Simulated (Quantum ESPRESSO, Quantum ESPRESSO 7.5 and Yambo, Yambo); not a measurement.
# CdSe (Cadmoselite): Bethe-Salpeter spectra with Yambo

Wanted: excitons and ε₂ of CdSe (Cadmoselite), with cost.

Main program and level: Quantum ESPRESSO 7.5 and Yambo 5.3.0; PBE and many-body steps on it, plane waves.

The database entry behind the starting cell differs from later determinations by our own check (inner coordinate of an old entry), so it need not match the best structure at ambient conditions.

## Step 1: The starting structure

The structure is hexagonal, space group P6_3mc (No. 186). The conventional cell has a = 4.300 Å, b = 4.300 Å, c = 7.020 Å, α = 90.00°, β = 90.00°, γ = 120.00°. Nearest to Cd lie 4 Se at 2.61 to 2.70 Å. Se has 4 Cd at 2.61 to 2.70 Å nearest. Farther neighbours and most contacts between anions are not listed.

The cell and positions come from the Crystallography Open Database and are kept as given unless a step says otherwise.

## Step 2: Empty states on the mesh, 3×3×2 mesh, 209 bands

This step: Quantum ESPRESSO 7.5; DFT, PBE, plane waves, norm-conserving pseudopotentials.

The sums over transitions need many empty states on a uniform mesh; this step solves for them.

Input file pw.in:

```
&control
  calculation = 'nscf'
  prefix = 'x'
  outdir = 'o'
  pseudo_dir = 'pseudo'
/
&system
  ibrav = 0
  nat = 4
  ntyp = 2
  ecutwfc = 104.0
  nbnd = 209
  force_symmorphic = .true.
/
&electrons
  conv_thr = 1e-9
  electron_maxstep = 80
  diago_full_acc = .true.
  diago_thr_init = 5e-6
/
ATOMIC_SPECIES
  Cd 112.41 Cd.upf
  Se 78.971 Se.upf
CELL_PARAMETERS angstrom
  4.3000000000 -0.0000000000 0.0000000000
  -2.1500000000 3.7239092363 0.0000000000
  0.0000000000 0.0000000000 7.0200000000
ATOMIC_POSITIONS crystal
  Cd 0.3333333333 0.6666666667 0.0000000000
  Cd 0.6666666667 0.3333333333 0.5000000000
  Se 0.3333333333 0.6666666667 0.3850000000
  Se 0.6666666667 0.3333333333 0.8850000000
K_POINTS automatic
  3 3 2 0 0 0
```

The run is started by

```sh
$ OMP_NUM_THREADS=1 mpirun -n 16 pw.x -nk 4 -in pw.in > pw.out
```

The log of the run:

```text
Program PWSCF v.7.5 starts

     This program is part of the open-source Quantum ESPRESSO suite
     for quantum simulation of materials; please cite
         "P. Giannozzi et al., J. Phys.:Condens. Matter 21 395502 (2009);
         "P. Giannozzi et al., J. Phys.:Condens. Matter 29 465901 (2017);
         "P. Giannozzi et al., J. Chem. Phys. 152 154105 (2020);
     in publications or presentations arising from this work. More details at

     Atomic positions and unit cell read from directory:
     o/x.save/

     Message from routine setup:
[...]
-198.9189-198.9189-138.3998-138.3998-138.3998-138.3998-138.3898-138.3898
[...]
29.4740  30.1992  30.2950  30.9267  31.7287  32.2547  32.8525  32.8990
     [... 15 further rows ...]
    74.9697  75.0777  75.1005  75.3662  75.8376  76.2510  76.5876  76.7828
    77.6605

          k = 0.0000 0.3849-0.3063 ( 13604 PWs)   bands (ev):

     [... further k-points ...]

     highest occupied, lowest unoccupied level (ev):     8.0927    8.7964

     XML data file, pseudopotentials, collected wavefunctions

=------------------------------------------------------------------------------=
   JOB DONE.
=------------------------------------------------------------------------------=
```

It took 22 s on 16 MPI ranks of Arm Neoverse V2, shared host; peak memory 1.8 GiB; 5.7 min of CPU time.

This step gave:

```
gap                                                           : 0.7038 eV
k of the valence top                                          : 0, 0, 0
k of the conduction bottom                                    : 0, 0, 0
least direct gap                                              : 0.7038 eV
k points computed                                             : 6
lowest point of the top converged band, above the valence top : 68.0740 eV
```

On this mesh the gap is 0.704 eV.

The density comes from a self-consistent run that is not shown.

## Step 3: Conversion and set-up

This step: Yambo 5.3.0; conversion and set-up on PBE, plane waves, norm-conserving pseudopotentials.

The states are converted to the many-body program's format and the q mesh is built.

The run is started by

```sh
$ (cd o/x.save; p2y > p2y.log; mv SAVE ../..); yambo > setup.log
```

The log of the run:

```text
 Yambo, version 5.3.0

 [02] CORE Variables Setup
 =========================

  [02.01] Unit cells
  ==================

  Cell kind             :  HCP
  Atoms in the cell     :  Cd  Se
  number of Cd atoms    :  2
  number of Se atoms    :  2

  List of atomic masses
  Mass of Cd    :  112.4100
  Mass of Se    :  78.97100

  List of atomic coordinates    : [cc]
  Cd1       : -0.40629E-09   4.6914       0.0000      order 1
  Cd2       :  4.062911  2.345723  6.632939  order 2
  Se1       : -0.40629E-09   4.6914       5.1074      order 3
[...]
IBZ Q-points                                      :   6
 BZ  Q-points                                      :  18

 K/Q-points units:
 rlu = crystal or reduced units; cc = cartesian coordinates; iku = interal k-units

 Q [1]          [rlu]:  0.000000  0.000000  0.000000
 Q [2]          [rlu]:  0.000000  0.000000 -0.500000
 Q [3]          [rlu]: -0.12136E-16  0.33333       0.0000
 Q [4]          [rlu]: -0.12136E-16  0.33333     -0.50000
 Q [5]          [rlu]:  0.333333  0.333333  0.000000
 Q [6]          [rlu]:  0.333333  0.333333 -0.500000

  [03.01] X indexes
  =================

   [03.01.01] Sigma indexes
   ========================

 [06] Game Over & Game summary
```

## Step 4: Screening and self-energy, 3×3×2 mesh, 209 bands, screening to 129.3 eV

Now the one-shot GW correction: screening in the RPA, then the self-energy of the levels asked for.

This step: G0W0 on PBE, plane waves, norm-conserving pseudopotentials.

Input file gw1.in:

```
HF_and_locXC
gw0
dyson
ppa
em1d
rim_cut
RandQpts= 1000000
RandGvec= 1 RL
EXXRLvcs= 104 Ry
VXCRLvcs= 416 Ry
Chimod= "HARTREE"
% BndsRnXp
 1 | 209 |
%
NGsBlkXp= 9.5 Ry
% LongDrXp
 1 | 1 | 1 |
%
% GbndRnge
 1 | 209 |
%
DysSolver= "n"
ExtendOut
PPAPntXp= 27.21138 eV
% QPkrange
 1 | 1 | 43 | 46 |
%
```

The run is started by

```sh
$ OMP_NUM_THREADS=1 mpirun -n 16 yambo -F gw1.in -J gw1 -C gw1 > gw1.log
```

The log of the run:

```text
 Yambo, version 5.3.0

 [02] CORE Variables Setup
 =========================

  [... cell, symmetries and grids as in the set-up ...]

  [02.05] Energies & Occupations
  ==============================

  [X] === General ===
  [X] Electronic Temperature                        :  0.000000  0.000000 [eV K]
  [X] Bosonic    Temperature                        :  0.000000  0.000000 [eV K]
  [X] Finite Temperature mode                       : no
  [X] El. density                                   :  0.78285E+24 [cm-3]
[...]
Sx RL components                                 :  13597

   QP @ state[ 1 ] K range                          :  1  1
   QP @ state[ 1 ] b range                          :   43   46
   GF energies kind                                 : Perdew, Burke & Ernzerhof(X)+Perdew, Burke & Ernzerhof(C)
   GF WF`s kind                                     : Perdew, Burke & Ernzerhof(X)+Perdew, Burke & Ernzerhof(C)
   Xs energies kind                                 : Perdew, Burke & Ernzerhof(X)+Perdew, Burke & Ernzerhof(C)
   Xs WF`s kind                                     : Perdew, Burke & Ernzerhof(X)+Perdew, Burke & Ernzerhof(C)

 [11] Game Over & Game summary
```

This step gave:

```
G0W0 gap on the points computed              : 1.285 eV
starting gap on the mesh                     : 0.7038 eV
k of the valence top                         : 0, 0, 0
k of the conduction bottom                   : 0, 0, 0
least direct G0W0 gap on the computed points : 1.285 eV
```

The gap on the mesh goes from 0.70 eV to 1.28 eV, a correction of +0.58 eV.

The gap opens by 0.581 eV; the next steps shift the empty bands rigidly by 0.581 eV. The exciton steps add spin-orbit coupling, which this shift does not hold.

## Step 5: Empty states on the mesh, 3×3×2 mesh, 140 bands

This step: Quantum ESPRESSO 7.5; DFT, PBE with spin-orbit coupling, plane waves, norm-conserving pseudopotentials.

pw.in, as its differences from that of step 2:

```diff
@@ -11,4 +11,6 @@
   ecutwfc = 104.0
-  nbnd = 209
+  nbnd = 140
   force_symmorphic = .true.
+  noncolin = .true.
+  lspinorb = .true.
 /
```

The run is started by

```sh
$ OMP_NUM_THREADS=1 mpirun -n 16 pw.x -nk 4 -in pw.in > pw.out
```

The log of the run:

```text
[banner, memory and clock lines left out]
Program PWSCF v.7.5 starts

     Atomic positions and unit cell read from directory:
     o/x.save/

     Message from routine setup:
     using ibrav=0 with symmetry is DISCOURAGED, use correct ibrav instead

     bravais-lattice index     =            0
     lattice parameter (alat)  =       8.1258  a.u.
     unit-cell volume          =     758.5798 (a.u.)^3
     number of atoms/cell      =            4
     number of atomic types    =            2
     number of electrons       =        88.00
[...]
k = 0.0000 0.3849 0.0000 ( 13583 PWs)   bands (ev):

  -198.8304-198.8304-198.8304-198.8304-142.3032-142.3032-142.3032-142.3032
  -136.4350-136.4350-136.4349-136.4349-136.4282-136.4282-136.4282-136.4282
[...]
0.8219   0.8288   1.0740   1.2130   4.0792   4.1931   5.0220   5.0271
     [... 6 further rows ...]
    24.5119  24.5604  24.6328  24.6468  25.0360  25.0361  25.5844  25.6133
    26.5893  26.6108  28.4036  28.5529

          k = 0.0000 0.3849-0.3063 ( 13604 PWs)   bands (ev):

     [... further k-points ...]

     highest occupied, lowest unoccupied level (ev):     8.2179    8.8060

     XML data file, pseudopotentials, collected wavefunctions
```

Wall time 17 s (16 MPI ranks); peak memory 2.2 GiB.

Numbers from this step:

```
gap                                                           : 0.5880 eV
k of the valence top                                          : 0, 0, 0
k of the conduction bottom                                    : 0, 0, 0
least direct gap                                              : 0.5880 eV
k points computed                                             : 6
lowest point of the top converged band, above the valence top : 18.11 eV
```

On this mesh the gap is 0.588 eV.

The density comes from a self-consistent run that is not shown, made with spin-orbit coupling and fully relativistic files.

## Step 6: Conversion and set-up

This step: Yambo 5.3.0; conversion and set-up on PBE with spin-orbit coupling, plane waves, norm-conserving pseudopotentials.

The run is started by

```sh
$ (cd o/x.save; p2y > p2y.log; mv SAVE ../..); yambo > setup.log
```

The log of the run:

```text
 Yambo, version 5.3.0

 [02] CORE Variables Setup
 =========================

  [02.01] Unit cells
  ==================

  Cell kind             :  HCP
  Atoms in the cell     :  Cd  Se
  number of Cd atoms    :  2
  number of Se atoms    :  2

  List of atomic masses
  Mass of Cd    :  112.4100
  Mass of Se    :  78.97100

  List of atomic coordinates    : [cc]
  Cd1       : -0.40629E-09   4.6914       0.0000      order 1
  Cd2       :  4.062911  2.345723  6.632939  order 2
  Se1       : -0.40629E-09   4.6914       5.1074      order 3
[...]
IBZ Q-points                                      :   6
 BZ  Q-points                                      :  18

 K/Q-points units:
 rlu = crystal or reduced units; cc = cartesian coordinates; iku = interal k-units

 Q [1]          [rlu]:  0.000000  0.000000  0.000000
 Q [2]          [rlu]:  0.000000  0.000000 -0.500000
 Q [3]          [rlu]: -0.12136E-16  0.33333       0.0000
 Q [4]          [rlu]: -0.12136E-16  0.33333     -0.50000
 Q [5]          [rlu]:  0.333333  0.333333  0.000000
 Q [6]          [rlu]:  0.333333  0.333333 -0.500000

  [03.01] X indexes
  =================

   [03.01.01] Sigma indexes
   ========================

 [06] Game Over & Game summary
```

(Continued in part 2 of 4.)

[Paths, hosts, dates, memory and timing lines, banners, echoed tables and standing remarks are left out of the program output.]

[Logs are printed without paths, hosts, clocks, repeated set-up lines and the standing remarks that a program may print on its own settings, such as how far it seeks lower states.]

[Runs of the session that timed out or met a known fault of the program may be left out.]

[Hosts, paths, dates, database ids (printed as entryN), source tags and the programs' standing remarks are cut or masked in the printed files.]
